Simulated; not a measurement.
# Germanium (Fd-3m, 2 atoms a cell): the gap under strain at three levels, part 2 of 3

Does the cheap functional get the change of gap under strain right for Germanium (Fd-3m, 2 atoms a cell)?

A semilocal functional, HSE06 and G0W0, plane waves, PAW. Known limits of the many-body steps: not at the basis limit; mesh may overstate the screening; screening runs away on this mesh; no spin-orbit coupling; coarse k mesh.

So far. Step 4 (Unstrained: G0W0): The gap on the mesh goes from 0.44 eV to 0.78 eV, a correction of +0.33 eV, though a band edge has moved to another state. Step 5 (Unstrained: HSE06): The gap stands +0.43 eV against r2SCAN, and the conduction bottom moves to (0.500, 0.500, 0.500).

### Step 7. Hydrostatic +1.5 %: r2SCAN

Level of this step: DFT, r2SCAN, plane waves, PAW; PAW set soft_1.

Contents of input.yaml:

```yaml
crystal:
  lattice:
    - [0.0, 2.87134365, 2.87134365]
    - [2.87134365, 0.0, 2.87134365]
    - [2.87134365, 2.87134365, 0.0]
  atoms:
    - { symbol: Ge, position: [0.0, 0.0, 0.0] }
    - { symbol: Ge, position: [0.25, 0.25, 0.25] }
kpoints:
  mp_grid: { grid: [8, 8, 8] }
  band_path:
    path:
      - [0.0, 0.0, 0.0]
      - [0.5, 0.0, 0.5]
      - [0.625, 0.25, 0.625]
      - [0.375, 0.375, 0.75]
      - [0.5, 0.5, 0.5]
      - [0.5, 0.25, 0.75]
    npoints: 1
hamiltonian:
  xc: r2scan
  pseudopotentials: { kind: paw, paw: { folder: soft_1 } }
scf:
  occupations: { method: fermi_dirac, width: 0.02 }
  n_extra_bands: 4
output:
  eigenvalues: true
  forces: true
  stress: true
  write_density: true
  write_potential: true
  elf: true
  volumetric_format: npy
```

Started as:

```sh
dft run input.yaml --threads 3 --pin off --max-ram 92160MiB --backend cuda --events-out ev --progress --plain --runs-dir out --devices 1 --max-vram 13GiB
```

Numbers of over 12 decimals in the logs are rounded to 6 here.

Output:

```text
[...]
GPUs: using 1 of 1 available (devices: 1).
[...]
GPU FFT provider: cuFFT
GPU libraries: cuBLAS 13.8.2, cuFFT 12.4.0, cuSOLVER 12.3.4
Crystal: 2 atoms, lattice volume = 47.346 Å³
Basis set: ecut = 500 eV, 1243 PW (Γ), exchange–correlation on 120×120×120 points (64 copies of the dense FFT grid, shifted against one another)
[...]
--- Band table (eV; the first three rows and the last of 29) ---
  k-point 0: bands = [... 10 lower, -5.1859, 7.7660, 7.7660, 7.7660, 7.7791, 10.4741, 10.4741, 10.4741]
  k-point 1: bands = [... 10 lower, -4.9945, 5.3758, 7.4352, 7.4352, 8.8775, 10.9216, 10.9216, 11.4116]
  k-point 2: bands = [... 10 lower, -4.4401, 2.9958, 6.8857, 6.8857, 8.5607, 11.5770, 11.5770, 13.6011]
  k-point 28: bands = [... 10 lower, -1.1832, -1.1832, 3.9275, 3.9275, 12.2797, 12.2797, 12.7954, 12.7954]
[key lines of the parts left out:]
SCF converged after 6 iterations
Free energy (F): -8605.808545 eV
Fermi energy:    7.791631 eV
P = ⅓ Tr σ = -2.3754 GPa (-23.754 kbar)
```

Elapsed: 7.8 s, on 1 × NVIDIA H100 80GB HBM3 (shared by 6 runs) with 3 threads of AMD EPYC 7R13 (Zen 3), shared host; peak memory 0.94 GiB.

Numbers from this step:

| Quantity | Value |
| --- | --- |
| pressure | -2.375 GPa |
| gap | 0.01318 eV |
| valence top at | Γ |
| conduction bottom at | Γ |
| least direct gap | 0.01318 eV |

At this level the gap is all but closed.

### Step 8. Hydrostatic -1.0 %: relaxing the ions

The cell differs from the one that the last finished run ended in (a 4.061 → 3.961 Å, b 4.061 → 3.961 Å, c 4.061 → 3.961 Å).

Contents of input.yaml:

```yaml
crystal:
  lattice:
    - [0.0, 2.8006209, 2.8006209]
    - [2.8006209, 0.0, 2.8006209]
    - [2.8006209, 2.8006209, 0.0]
  atoms:
    - { symbol: Ge, position: [0.0, 0.0, 0.0] }
    - { symbol: Ge, position: [0.25, 0.25, 0.25] }
kpoints:
  mp_grid: { grid: [6, 6, 6] }
hamiltonian:
  xc: r2scan
  pseudopotentials: { kind: paw, paw: { folder: soft_1 } }
scf:
  occupations: { method: fermi_dirac, width: 0.02 }
relax:
  f_tol: 0.01
```

Output:

```text
GPUs: using 1 of 1 available (devices: 1).
[...]
GPU FFT provider: cuFFT
GPU libraries: cuBLAS 13.8.2, cuFFT 12.4.0, cuSOLVER 12.3.4
Crystal: 2 atoms, lattice volume = 43.933 Å³
Basis set: ecut = 500 eV, 1139 PW (Γ), exchange–correlation on 120×120×120 points (64 copies of the dense FFT grid, shifted against one another)
Bands: 18, of which v1, the nominal top of the filled ones, is band 14 counted from 1 (13 counted from 0)
[...]
SCF converged after 2 iterations
Free energy (F): -8605.777392 eV
[...]
Internal energy: -8605.777392 eV  (E = F + TS)
E sigma→0 (E₀):  -8605.777392 eV
Entropy (-TS):   -0.000000 eV (-0.000 meV/atom)
Fermi energy:    9.042372 eV
[...]
--- Relaxed structure (1 steps of the walk, 1 accepted, 0 SCFs on fresh bases) ---
  F+E_penalty+E_count = -8605.77739194 eV   max|allowed force component| = 1.388e-17 eV/Å
  atoms:
    - { symbol: Ge, position: [0.0, 0.0, 0.0] }
    - { symbol: Ge, position: [0.25, 0.25, 0.25] }
```

Run time: 5 s. Hardware: 1 × NVIDIA H100 80GB HBM3 (shared by 6 runs) with 3 threads; peak memory 0.92 GiB.

The forces vanish from the start, and no atom moves.

### Step 9. Hydrostatic -1.0 %: r2SCAN

input.yaml, the sections that differ from step 8:

```yaml
kpoints:
  mp_grid: { grid: [8, 8, 8] }
  band_path:
    path:
      - [0.0, 0.0, 0.0]
      - [0.5, 0.0, 0.5]
      - [0.625, 0.25, 0.625]
      - [0.375, 0.375, 0.75]
      - [0.5, 0.5, 0.5]
      - [0.5, 0.25, 0.75]
    npoints: 1
scf:
  occupations: { method: fermi_dirac, width: 0.02 }
  n_extra_bands: 4
output:
  eigenvalues: true
  forces: true
  stress: true
# crystal, hamiltonian: as in step 8
# relax: removed
```

Output:

```text
[...]
GPUs: using 1 of 1 available (devices: 1).
[...]
GPU FFT provider: cuFFT
GPU libraries: cuBLAS 13.8.2, cuFFT 12.4.0, cuSOLVER 12.3.4
Crystal: 2 atoms, lattice volume = 43.933 Å³
Basis set: ecut = 500 eV, 1139 PW (Γ), exchange–correlation on 120×120×120 points (64 copies of the dense FFT grid, shifted against one another)
[...]
--- Band table (eV; the first three rows and the last of 29) ---
  k-point 0: bands = [... 10 lower, -4.7820, 8.7556, 8.7556, 8.7556, 9.4950, 11.4934, 11.4934, 11.4934]
  k-point 1: bands = [... 10 lower, -4.5765, 6.4503, 8.3895, 8.3895, 10.2429, 11.9821, 11.9821, 12.6655]
  k-point 2: bands = [... 10 lower, -3.9795, 3.8793, 7.7930, 7.7930, 9.8283, 12.6649, 12.6649, 15.0596]
  k-point 28: bands = [... 10 lower, -0.4624, -0.4624, 4.5531, 4.5531, 13.5862, 13.5862, 13.8430, 13.8430]
[key lines of the parts left out:]
SCF converged after 6 iterations
Free energy (F): -8605.807198 eV
Fermi energy:    9.037268 eV
P = ⅓ Tr σ = 2.9574 GPa (29.574 kbar)
```

The job ended after 4.5 s (1 × NVIDIA H100 80GB HBM3 (shared by 6 runs) with 3 threads; peak memory 0.93 GiB).

Numbers from this step:

```yaml
pressure: 2.957 GPa
gap: 0.5691 eV
valence_top_at: Γ
conduction_bottom_at: L
least_direct_gap: 0.7393 eV
```

The gap is indirect, with the least direct gap 0.17 eV higher.

### Step 10. Hydrostatic -1.0 %: G0W0

This step: G0W0 on r2SCAN, plane waves, PAW; PAW set soft_1.

input.yaml, the sections that differ from step 9:

```yaml
kpoints:
  mp_grid: { grid: [6, 6, 6] }
scf:
  occupations: { method: fixed }
gw:
  n_empty_bands: 170
  ecut_chi: 140
  qp_bands: [v2, c2]
  qp_kpoints: band_edges
  screening: { model: contour_deformation }
# crystal, hamiltonian: as in step 9
# output: removed
```

Output:

```text
GPUs: using 1 of 1 available (devices: 1).
[...]
GPU FFT provider: cuFFT
GPU libraries: cuBLAS 13.8.2, cuFFT 12.4.0, cuSOLVER 12.3.4
Crystal: 2 atoms, lattice volume = 43.933 Å³
Basis set: ecut = 500 eV, 1139 PW (Γ), exchange–correlation on 120×120×120 points (64 copies of the dense FFT grid, shifted against one another)
Bands: 18, of which v1, the nominal top of the filled ones, is band 14 counted from 1 (13 counted from 0)
[...]
1    16     12.2505    -8.6731    -4.2885   -13.0228  0.7612    12.3118    12.3117  root
[...]
15    13      4.7410   -14.7768     2.0476   -12.4156  0.7338     4.4239     4.4274  root
    15    14      4.7410   -14.7768     2.0476   -12.4156  0.7338     4.4239     4.4274  root
    15    15     11.7742    -7.7809    -4.2637   -11.9721  0.7684    11.7019    11.7017  root
    15    16     11.7742    -7.7809    -4.2637   -11.9721  0.7684    11.7019    11.7017  root
[key lines of the parts left out:]
SCF converged after 6 iterations
Free energy (F): -8605.777392 eV
Fermi energy:    8.761055 eV
```

The job ended after 14 s (1 × NVIDIA H100 80GB HBM3 (shared by 6 runs) with 3 threads; peak memory 1.2 GiB; 22 s of CPU time).

Numbers from this step:

| Item | Value |
| --- | --- |
| bands summed | 184 |
| RPA ε∞ on this mesh (eigenvalues) | 36.18, 36.18, 36.18 |
| plane waves in the screening matrix | 169 |
| G0W0 gap on the mesh | 0.9215 eV |
| k of the valence top | 0, 0, 0 |
| k of the conduction bottom | 0, 0, -0.5 |
| starting gap on the mesh | 0.5684 eV |
| least direct G0W0 gap on the computed points | 1.255 eV |

The gap on the mesh goes from 0.57 eV to 0.92 eV, a correction of +0.35 eV. Between the two edge states, bare exchange in place of the xc potential would open the gap by 4.67 eV, and correlation takes back 4.32 eV.

### Step 11. Hydrostatic -1.0 %: HSE06

This step: DFT, HSE06, plane waves, PAW; PAW set soft_1.

Contents of input.yaml:

```yaml
crystal:
  lattice:
    - [0.0, 2.8006209, 2.8006209]
    - [2.8006209, 0.0, 2.8006209]
    - [2.8006209, 2.8006209, 0.0]
  atoms:
    - { symbol: Ge, position: [0.0, 0.0, 0.0] }
    - { symbol: Ge, position: [0.25, 0.25, 0.25] }
kpoints:
  mp_grid: { grid: [4, 4, 4] }
  band_path:
    path:
      - [0.0, 0.0, 0.0]
      - [0.5, 0.0, 0.5]
      - [0.625, 0.25, 0.625]
      - [0.375, 0.375, 0.75]
      - [0.5, 0.5, 0.5]
      - [0.5, 0.25, 0.75]
    npoints: 1
hamiltonian:
  xc: hse06
  pseudopotentials: { kind: paw, paw: { folder: soft_1 } }
scf:
  occupations: { method: fixed }
  n_extra_bands: 4
output:
  eigenvalues: true
```

Output:

```text
[...]
GPUs: using 1 of 1 available (devices: 1).
[...]
GPU FFT provider: cuFFT
GPU libraries: cuBLAS 13.8.2, cuFFT 12.4.0, cuSOLVER 12.3.4
Crystal: 2 atoms, lattice volume = 43.933 Å³
Basis set: ecut = 420 eV, 869 PW (Γ)
Bands: 18, of which v1, the nominal top of the filled ones, is band 14 counted from 1 (13 counted from 0)
Symmetry: 48 space group operations
[...]
k-points: 8 of 64
[...]
E sigma→0 (E₀):  -8591.484100 eV
Fermi energy:    8.628141 eV
[...]
--- Band table (eV; the first three rows and the last of 8) ---
  k-point 0: bands = [... 10 lower, -5.6304, 8.6281, 8.6281, 8.6281, 9.8957, 11.8850, 11.8850, 11.8850]
  k-point 1: bands = [... 10 lower, -4.7832, 3.5768, 7.6579, 7.6579, 10.1513, 13.0556, 13.0556, 15.4294]
  k-point 2: bands = [... 10 lower, -3.2200, 0.2084, 7.0590, 7.0590, 9.6144, 13.1191, 13.1191, 16.6026]
  k-point 7: bands = [... 10 lower, -1.0461, -1.0461, 4.2607, 4.2607, 14.0004, 14.0004, 14.0857, 14.0857]
[key lines of the parts left out:]
Free energy (F): -8591.484100 eV
```

Wall time 11 s (1 × NVIDIA H100 80GB HBM3 (shared by 6 runs) with 3 threads); peak memory 1.1 GiB; 13 s of CPU time.

This step gave:

* gap: 0.9863 eV
* valence top at: Γ
* conduction bottom at: L
* least direct gap: 1.268 eV

The gap stands +0.42 eV against r2SCAN.

### Step 12. Uniaxial along z -2.0 %: relaxing the ions

This step: DFT, r2SCAN, plane waves, PAW; PAW set soft_1.

The cell differs from the one that the last finished run ended in (c 3.961 → 4.001 Å, α 60.0 → 59.7°, β 60.0 → 59.7°, γ 60.0 → 60.7°).

Contents of input.yaml:

```yaml
crystal:
  lattice:
    - [0.0, 2.82891, 2.7723318]
    - [2.82891, 0.0, 2.7723318]
    - [2.82891, 2.82891, 0.0]
  atoms:
    - { symbol: Ge, position: [0.0, 0.0, 0.0] }
    - { symbol: Ge, position: [0.25, 0.25, 0.25] }
kpoints:
  mp_grid: { grid: [6, 6, 6] }
hamiltonian:
  xc: r2scan
  pseudopotentials: { kind: paw, paw: { folder: soft_1 } }
scf:
  occupations: { method: fermi_dirac, width: 0.02 }
relax:
  f_tol: 0.01
output:
  write_density: true
  write_potential: true
  elf: true
  volumetric_format: npy
```

Output:

```text
GPUs: using 1 of 1 available (devices: 1).
[...]
GPU FFT provider: cuFFT
GPU libraries: cuBLAS 13.8.2, cuFFT 12.4.0, cuSOLVER 12.3.4
Crystal: 2 atoms, lattice volume = 44.372 Å³
Basis set: ecut = 500 eV, 1115 PW (Γ), exchange–correlation on 120×120×120 points (64 copies of the dense FFT grid, shifted against one another)
Bands: 18, of which v1, the nominal top of the filled ones, is band 14 counted from 1 (13 counted from 0)
[...]
k-point 2: bands = [... 10 lower, -3.4705, 2.2918, 7.2814, 7.4530, 9.3832, 12.6309, 12.7200, 16.2900]
  k-point 29: bands = [... 10 lower, -0.5921, -0.5921, 5.2292, 5.2292, 9.4654, 9.4654, 18.9372, 18.9372]
--- Relaxed structure (1 steps of the walk, 1 accepted, 0 SCFs on fresh bases) ---
  F+E_penalty+E_count = -8605.78104647 eV   max|allowed force component| = 1.388e-17 eV/Å
  atoms:
    - { symbol: Ge, position: [0.0, 0.0, 0.0] }
    - { symbol: Ge, position: [0.25, 0.25, 0.25] }
[key lines of the parts left out:]
SCF converged after 2 iterations
Free energy (F): -8605.781046 eV
Fermi energy:    8.928425 eV
```

Run time: 9.8 s. Hardware: 1 × NVIDIA H100 80GB HBM3 (shared by 6 runs) with 3 threads; peak memory 0.96 GiB; 8.3 s of CPU time.

The forces vanish from the start, and no atom moves.

### Step 13. Uniaxial along z -2.0 %: r2SCAN

input.yaml, the sections that differ from step 12:

```yaml
kpoints:
  mp_grid: { grid: [8, 8, 8] }
  band_path:
    path:
      - [0.0, 0.0, 0.0]
      - [0.5, 0.0, 0.5]
      - [0.625, 0.25, 0.625]
      - [0.375, 0.375, 0.75]
      - [0.5, 0.5, 0.5]
      - [0.5, 0.25, 0.75]
    npoints: 1
scf:
  occupations: { method: fermi_dirac, width: 0.02 }
  n_extra_bands: 4
output:
  eigenvalues: true
  forces: true
  stress: true
  write_density: true
  write_potential: true
  elf: true
  volumetric_format: npy
# crystal, hamiltonian: as in step 12
# relax: removed
```

Output:

```text
[...]
GPUs: using 1 of 1 available (devices: 1).
[...]
GPU FFT provider: cuFFT
GPU libraries: cuBLAS 13.8.2, cuFFT 12.4.0, cuSOLVER 12.3.4
Crystal: 2 atoms, lattice volume = 44.372 Å³
Basis set: ecut = 500 eV, 1115 PW (Γ), exchange–correlation on 120×120×120 points (64 copies of the dense FFT grid, shifted against one another)
[...]
--- Band table (eV; the first three rows and the last of 59) ---
  k-point 0: bands = [... 10 lower, -4.8365, 8.5648, 8.5648, 8.7292, 9.2561, 11.2828, 11.3931, 11.3931]
  k-point 1: bands = [... 10 lower, -4.6329, 6.3049, 8.1979, 8.3202, 10.0534, 11.8021, 11.8673, 12.4987]
  k-point 2: bands = [... 10 lower, -4.0416, 3.7602, 7.5928, 7.7449, 9.6492, 12.5066, 12.5263, 14.8604]
  k-point 58: bands = [... 10 lower, -0.5980, -0.5980, 5.2243, 5.2243, 9.4627, 9.4627, 18.9323, 18.9323]
[key lines of the parts left out:]
SCF converged after 6 iterations
Free energy (F): -8605.811025 eV
Fermi energy:    8.923406 eV
P = ⅓ Tr σ = 2.1186 GPa (21.186 kbar)
```

Run time: 7.4 s. Hardware: 1 × NVIDIA H100 80GB HBM3 (shared by 6 runs) with 3 threads; peak memory 0.95 GiB.

This step gave:

```yaml
pressure: 2.119 GPa
gap: 0.4162 eV
valence_top_at: Γ
conduction_bottom_at: L
least_direct_gap: 0.5269 eV
```

The gap is indirect, with the least direct gap 0.11 eV higher.

### Step 14. Uniaxial along z -2.0 %: G0W0

This step: G0W0 on r2SCAN, plane waves, PAW; PAW set soft_1.

input.yaml, the sections that differ from step 13:

```yaml
kpoints:
  mp_grid: { grid: [6, 6, 6] }
scf:
  occupations: { method: fixed }
gw:
  n_empty_bands: 170
  ecut_chi: 140
  qp_bands: [v2, c2]
  qp_kpoints: band_edges
  screening: { model: contour_deformation }
# crystal, hamiltonian: as in step 13
# output: removed
```

Output:

```text
GPUs: using 1 of 1 available (devices: 1).
[...]
GPU FFT provider: cuFFT
GPU libraries: cuBLAS 13.8.2, cuFFT 12.4.0, cuSOLVER 12.3.4
Crystal: 2 atoms, lattice volume = 44.372 Å³
Basis set: ecut = 500 eV, 1115 PW (Γ), exchange–correlation on 120×120×120 points (64 copies of the dense FFT grid, shifted against one another)
Bands: 18, of which v1, the nominal top of the filled ones, is band 14 counted from 1 (13 counted from 0)
[...]
1    16     12.0795    -8.6655    -4.2906   -13.0136  0.7561    12.1370    12.1369  root
[...]
29    13      5.2292   -15.1984     1.8614   -13.0398  0.7380     4.9279     4.9321  root
    29    14      5.2292   -15.1984     1.8614   -13.0398  0.7380     4.9279     4.9321  root
    29    15      9.4654    -7.4978    -3.7084   -11.0968  0.7807     9.3565     9.3561  root
    29    16      9.4654    -7.4978    -3.7084   -11.0968  0.7807     9.3565     9.3561  root
[key lines of the parts left out:]
SCF converged after 6 iterations
Free energy (F): -8605.781046 eV
Fermi energy:    8.734461 eV
```

The job ended after 30 s (1 × NVIDIA H100 80GB HBM3 (shared by 6 runs) with 3 threads; peak memory 1.4 GiB).

Numbers from this step:

```
bands summed                                 : 184
RPA ε∞ on this mesh (eigenvalues)            : 40.07, 40.07, 62.16
plane waves in the screening matrix          : 169
G0W0 gap on the mesh                         : 0.7548 eV
k of the valence top                         : 0, 0, 0
k of the conduction bottom                   : 0, 0, -0.5
starting gap on the mesh                     : 0.4157 eV
least direct G0W0 gap on the computed points : 1.028 eV
```

The gap on the mesh goes from 0.42 eV to 0.75 eV, a correction of +0.34 eV. Between the two edge states, bare exchange in place of the xc potential would open the gap by 4.61 eV, and correlation takes back 4.27 eV.

### Step 15. Uniaxial along z -2.0 %: HSE06

This step: DFT, HSE06, plane waves, PAW; PAW set soft_1.

Contents of input.yaml:

```yaml
crystal:
  lattice:
    - [0.0, 2.82891, 2.7723318]
    - [2.82891, 0.0, 2.7723318]
    - [2.82891, 2.82891, 0.0]
  atoms:
    - { symbol: Ge, position: [0.0, 0.0, 0.0] }
    - { symbol: Ge, position: [0.25, 0.25, 0.25] }
kpoints:
  mp_grid: { grid: [4, 4, 4] }
  band_path:
    path:
      - [0.0, 0.0, 0.0]
      - [0.5, 0.0, 0.5]
      - [0.625, 0.25, 0.625]
      - [0.375, 0.375, 0.75]
      - [0.5, 0.5, 0.5]
      - [0.5, 0.25, 0.75]
    npoints: 1
hamiltonian:
  xc: hse06
  pseudopotentials: { kind: paw, paw: { folder: soft_1 } }
scf:
  occupations: { method: fixed }
  n_extra_bands: 4
output:
  eigenvalues: true
```

Output:

```text
[...]
GPUs: using 1 of 1 available (devices: 1).
[...]
GPU FFT provider: cuFFT
GPU libraries: cuBLAS 13.8.2, cuFFT 12.4.0, cuSOLVER 12.3.4
Crystal: 2 atoms, lattice volume = 44.372 Å³
Basis set: ecut = 420 eV, 877 PW (Γ)
Bands: 18, of which v1, the nominal top of the filled ones, is band 14 counted from 1 (13 counted from 0)
Symmetry: 16 space group operations
[...]
k-points: 13 of 64
[...]
E sigma→0 (E₀):  -8591.489890 eV
Fermi energy:    8.602540 eV
[...]
--- Band table (eV; the first three rows and the last of 13) ---
  k-point 0: bands = [... 10 lower, -5.6805, 8.4398, 8.4398, 8.6025, 9.6524, 11.6808, 11.7818, 11.7818]
  k-point 1: bands = [... 10 lower, -4.8411, 3.4608, 7.4578, 7.6137, 9.9712, 12.8910, 12.9232, 15.2297]
  k-point 2: bands = [... 10 lower, -3.2968, 0.1280, 6.8446, 7.0403, 9.4340, 12.9072, 13.0635, 16.4684]
  k-point 12: bands = [... 10 lower, -1.1856, -1.1856, 4.9721, 4.9721, 9.6667, 9.6667, 19.4902, 19.4902]
[key lines of the parts left out:]
Free energy (F): -8591.489890 eV
```

Elapsed: 8.6 s, on 1 × NVIDIA H100 80GB HBM3 (shared by 6 runs) with 3 threads; peak memory 1.1 GiB; 11 s of CPU time.

Numbers from this step:

| Quantity | Value |
| --- | --- |
| gap | 0.8315 eV |
| valence top at | Γ |
| conduction bottom at | L |
| least direct gap | 1.050 eV |

The gap stands +0.42 eV against r2SCAN.

(Continued in part 3 of 3.)

[Paths, hosts, dates, memory and timing lines, banners, echoed tables and standing remarks are left out of the program output.]

[Logs are printed without paths, hosts, clocks, repeated set-up lines and the standing remarks that a program may print on its own settings, such as how far it seeks lower states.]

[Runs of the session that timed out or met a known fault of the program may be left out.]

[Cells called generated may have been cut or substituted from an entry of the Crystallography Open Database or the Materials Project.]

[Hosts, paths, dates, database ids (printed as entryN), source tags and the programs' standing remarks are cut or masked in the printed files.]
